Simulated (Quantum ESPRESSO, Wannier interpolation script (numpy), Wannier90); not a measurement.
# FeCo: anisotropy of the anomalous Hall effect, part 2 of 2

The moments of FeCo are set along different axes. Does the Hall vector follow them, and does its size change?

Quantum ESPRESSO and Wannier90; PBE, plane waves, spinors with spin–orbit coupling; Wannier interpolation.

So far. Step 6 (Berry-phase sums): On the meshes from coarse to fine the spin Hall component z:xy at 100 K reads -10, -3 and -11 (hbar/e) S/cm. The value is small, and the last step changes it by about 8. Step 7 (The state with spin–orbit coupling, Quantum ESPRESSO): The run ends ferromagnetic, in the typed pattern.

### 8. Wannier90

Level of this step: PBE plane-wave DFT on spinors with spin-orbit coupling, PseudoDojo norm-conserving fully relativistic potentials; Wannier functions (Wannier90).

Wannier90 is run for this member, with up to 200 localisation steps.

File w.win:

```
num_wann = 36
num_bands = 74
exclude_bands = 1-16
dis_win_max = 68.37
dis_froz_max = 21.41
dis_num_iter = 200
dis_conv_tol = 1e-7
dis_mix_ratio = 0.8
num_iter = 200
conv_tol = 1e-6
conv_window = 4
num_print_cycles = 50
guiding_centres = true
spinors = true
spn_formatted = true
write_u_matrices = true
begin projections
f=0.500000,0.500000,0.500000:s;p;d
f=0.000000,0.000000,0.000000:s;p;d
end projections
begin unit_cell_cart
ang
 2.85700000 0.00000000 0.00000000
 0.00000000 2.85700000 0.00000000
 0.00000000 0.00000000 2.85700000
end unit_cell_cart
begin atoms_frac
Fe 0.50000000 0.50000000 0.50000000
Co 0.00000000 0.00000000 0.00000000
end atoms_frac
mp_grid = 5 5 5
begin kpoints
 0.0000000000 0.0000000000 0.0000000000
 0.0000000000 0.0000000000 0.2000000000
 0.0000000000 0.0000000000 0.4000000000
 ... (the rest of the uniform mesh)
end kpoints
```

Launch:

```bash
> OMP_NUM_THREADS=1 mpirun -n 4 wannier90.x w > wannier90.out
```

The log of the run:

```text
[excerpt: banners, tables of k-points and intermediate centres left out]
                                    SYSTEM
                                    ------
                              Lattice Vectors (Ang)
                    a_1     2.857000   0.000000   0.000000
                    a_2     0.000000   2.857000   0.000000
                    a_3     0.000000   0.000000   2.857000
                   Unit Cell Volume:      23.32012  (Ang^3)
                        Reciprocal-Space Vectors (Ang^-1)
                    b_1     2.199225   0.000000   0.000000
[...]
 All done: wannier90 exiting
```

This step gave:

```
gauge-invariant spread : 19.67 Å²
diagonal spread        : 0.003234 Å²
off-diagonal spread    : 4.611 Å²
total spread           : 24.28 Å²
```

Interpolated by postw90 (geninterp) along a path through the zone, the model misses the run's bands near the Fermi energy by 20 meV r.m.s. (163 meV at most).

### 9. Interpolation on dense meshes

The same sums are made on Wannier90's model.

File berry.in:

```
seed = w
model = wannier90
reduce_mesh = true
fermi_energy = 18.41455
temperature = 100
threads = 4
electrons = 17
moments = 1.658 1.658 1.658  1.052 1.052 1.052
meshes = 25 25 25  60 60 60  90 90 90
outer_window = 9.12 68.37
frozen_window = 9.12 21.41
l_leaves_out = 2 5  # p shells of the metals
broadening = 0.05
plane = -0.5 -0.5 -0.0  1 0 0  0 1 0
plane_points = 61
node_window = 0.2
node_mesh = 14
```

Launch:

```bash
> python berry.py berry.in
```

The log of the run:

```text
Wannier interpolation of Berry-phase quantities

 bands 74, functions 36, k-points 125 (5 5 5), neighbours 6
 states in the outer window: 64 to 73; frozen: 20 to 24
 subspace: Omega_I = 19.6681 A^2 [...]; least singular value of the projections 2.53e-01; [...]; share on the trial orbitals 0.9804
 total spread 24.2827 A^2
   n      centre (A)                     spread (A^2)
   1    1.4425    0.8332    1.4353     0.7886
   2    1.4334    1.4181    2.0434     0.7978
   3    1.4306    1.4244    0.8319     0.7897
   4    1.4315    1.4245    0.8132     0.7973
   5    0.8303    1.4203    1.4292     0.7906
   6    0.8080    1.4157    1.4296     0.8017
[...]
sums are averaged over 12 operations of the point group (6 with time reversal)
 Fermi level of the model for 17 electrons at 100 K: 18.4156 eV (+1 meV from the typed one)
 model ready after 15 s

 anomalous Hall conductivity at the Fermi level (S/cm)
   mesh            T = 0: yz          zx          xy    |  T: yz          zx          xy       seconds   points summed
   25   25   25       -184.8      -184.8      -184.8  |      -162.5      -162.5      -162.5      11.0     15625
   60   60   60       -134.1      -134.1      -134.1  |      -148.5      -148.5      -148.5      17.6     23625
   90   90   90       -146.6      -146.6      -146.6  |      -170.1      -170.1      -170.1      49.7     72500
 mesh 25 25 25: spin Hall z:xy x:yz y:zx     461.5     461.5     461.5; orbital    1651.0    1651.0    1651.0; Nernst  -0.022  -0.022  -0.022
 mesh 60 60 60: spin Hall z:xy x:yz y:zx     331.7     331.7     331.7; orbital    1669.1    1669.1    1669.1; Nernst   0.029   0.029   0.029
 mesh 90 90 90: spin Hall z:xy x:yz y:zx     381.8     381.8     381.8; orbital    1647.4    1647.4    1647.4; Nernst   0.117   0.117   0.117
 largest part removed by the averaging on the shifted mesh 25 25 25 (noise of model and mesh): ahc 18, shc 220, ohc 84

 at the Fermi level, T = 100 K: states below 17.000, density of states 1.262 /eV a cell
 anomalous Nernst conductivity yz zx xy (A/(m K)):     0.117     0.117     0.117
 plasma energies xx yy zz (eV):    6.441    6.441    6.441
 spin moment of the model (muB):    2.671    2.671    2.671
 orbital moment about the atoms (muB):   0.0845   0.0845   0.0845
 spin Hall conductivity ((hbar/e) S/cm); rows current, columns field
   x         0.0     -177.0      177.0
           209.8       32.5      381.8
          -209.8     -381.8      -32.5
   y       -32.5     -209.8     -381.8
           177.0        0.0     -177.0
           381.8      209.8       32.5
   z        32.5      381.8      209.8
          -381.8      -32.5     -209.8
          -177.0      177.0        0.0
 orbital (atom-centred) Hall conductivity ((hbar/e) S/cm); rows current, columns field
   x         0.0       -8.9        8.9
            -1.8        0.6     1647.4
             1.8    -1647.4       -0.6
   y        -0.6        1.8    -1647.4
             8.9        0.0       -8.9
          1647.4       -1.8        0.6
   z         0.6     1647.4       -1.8
         -1647.4       -0.6        1.8
            -8.9        8.9        0.0
[...]
curvature map on 61 x 61 points: largest |Omega| x y z (A^2)      109.1       79.4       23.8

 touching points of neighbouring bands within 0.2 eV: 12 found (6 s; the search isn't exhaustive)
    k (fractional)              lower band  E-EF (eV)  Chern number
  -0.1004  -0.3145   0.0003       19       0.192 line or unresolved
  -0.1003   0.0003  -0.3132       19       0.194 line or unresolved
  -0.3106   0.0001  -0.1024       19       0.199 line or unresolved
   0.0001  -0.3112  -0.1028       19       0.198 line or unresolved
  -0.0002  -0.1014  -0.3115       19       0.197 line or unresolved
  -0.3111  -0.1002  -0.0008       19       0.197 line or unresolved
   0.0103  -0.0096   0.4380       20      -0.168       +1
   0.4378  -0.0097   0.0103       20      -0.168       +1
  -0.0098   0.4377   0.0105       20      -0.167       +1
   0.0595   0.0604   0.3594       19       0.103 line or unresolved
   0.0609   0.3593   0.0611       19       0.107 line or unresolved
   0.3580   0.0625   0.0615       19       0.111 line or unresolved

 done after 104 s
```

The job ended after 1.7 min (4 threads; peak memory 0.6 GiB; 6.2 min of CPU time).

The model follows the run's bands within 1.5 eV of the Fermi energy to 20 meV r.m.s. and 163 meV at worst, inside the 50 and 400 meV that were set as limits.

On the meshes from coarse to fine the Hall conductivity along the spin axis at 100 K reads -281, -257 and -295 S/cm. The last step changes it by about 13 %, so the sum is not converged.

T = 100 K, mesh [90, 90, 90]. Anomalous Hall conductivity, yz = zx = xy against shift of the Fermi energy, zero at the neutral filling:

| shift of the Fermi energy (eV) | anomalous Hall conductivity, yz = zx = xy (S/cm) |
| --- | --- |
| -1.50 | 438 |
| -1.40 | -24 |
| -1.35 | -43.3 |
| -1.25 | -194 |
| -1.20 | -452 |
| -1.10 | -433 |
| -1.00 | -390 |
| -0.95 | -340 |
| -0.85 | -42.8 |
| -0.75 | -358 |
| -0.70 | -180 |
| -0.60 | -101 |
| -0.55 | -79.5 |
| -0.45 | -74.8 |
| -0.35 | -55.8 |
| -0.30 | -76.8 |
| -0.20 | -170 |
| -0.10 | -170 |
| -0.05 | -149 |
| 0.00 | -170 |
| 0.05 | -143 |
| 0.10 | -115 |
| 0.20 | 40.5 |
| 0.30 | -95.1 |
| 0.35 | -138 |
| 0.45 | -623 |
| 0.55 | -375 |
| 0.60 | -292 |
| 0.70 | 397 |
| 0.75 | 288 |
| 0.85 | 52.4 |
| 0.95 | 34.8 |
| 1.00 | -161 |
| 1.10 | -188 |
| 1.20 | -138 |
| 1.25 | -19.9 |
| 1.35 | -24.4 |
| 1.40 | -16.5 |
| 1.50 | -40.6 |

### 10. Side by side

| run | Hall conductivity along the spin axis (S/cm) | miss along the path near the Fermi energy, r.m.s. (eV) | Hall vector (S/cm) |
| --- | --- | --- | --- |
| spin along (0.00, 0.00, 1.00) | -231 | 0.0212 | (0, 0, -231) |
| spin along (0.58, 0.58, 0.58) | -295 | 0.0204 | (-170, -170, -170) |

### 11. Outcome

| Property | Result |
| --- | --- |
| Hall conductivity along the spin axis, spin along (0.00, 0.00, 1.00) | -231 S/cm, in doubt |
| Hall conductivity along the spin axis, spin along (0.58, 0.58, 0.58) | -295 S/cm, in doubt |

What this shows: The part along the spin axis is -231 and -295 S/cm for the axes in turn; the spread, 64, is no larger than the last mesh step of the sums (64), so no anisotropy is resolved. In doubt for spin along (0.00, 0.00, 1.00): the Hall value (not converged in the mesh) and the spin Hall value (on the coarsest mesh the averaging over the point group removed a part that isn't small against it). In doubt for spin along (0.58, 0.58, 0.58): the Hall value (not converged in the mesh). The free energies of the axes agree within 0.05 meV a cell, too close to name an easy axis. Only the intrinsic part is computed; wherever there are carriers, scattering adds side-jump and skew parts of either sign. The typed magnetic state was kept; it was not shown to be the lowest, and a real sample may order otherwise.

[Logs and program files are shortened in this print: banners, set-up blocks, solver, clock and traceback lines can be left out without a mark of their own.]

[Logs are printed without paths, hosts, clocks, repeated set-up lines and the standing remarks that a program may print on its own settings, such as how far it seeks lower states.]

[Hosts, paths, dates, database ids (printed as entryN), source tags and the programs' standing remarks are cut or masked in the printed files.]

[Where a cell is said to come from a database of computed structures, the database is the Materials Project.]

[Lattice constants of own cells that a recipe calls measured were typed without a cited source.]

[This study's Quantum ESPRESSO runs used version 7.5.]
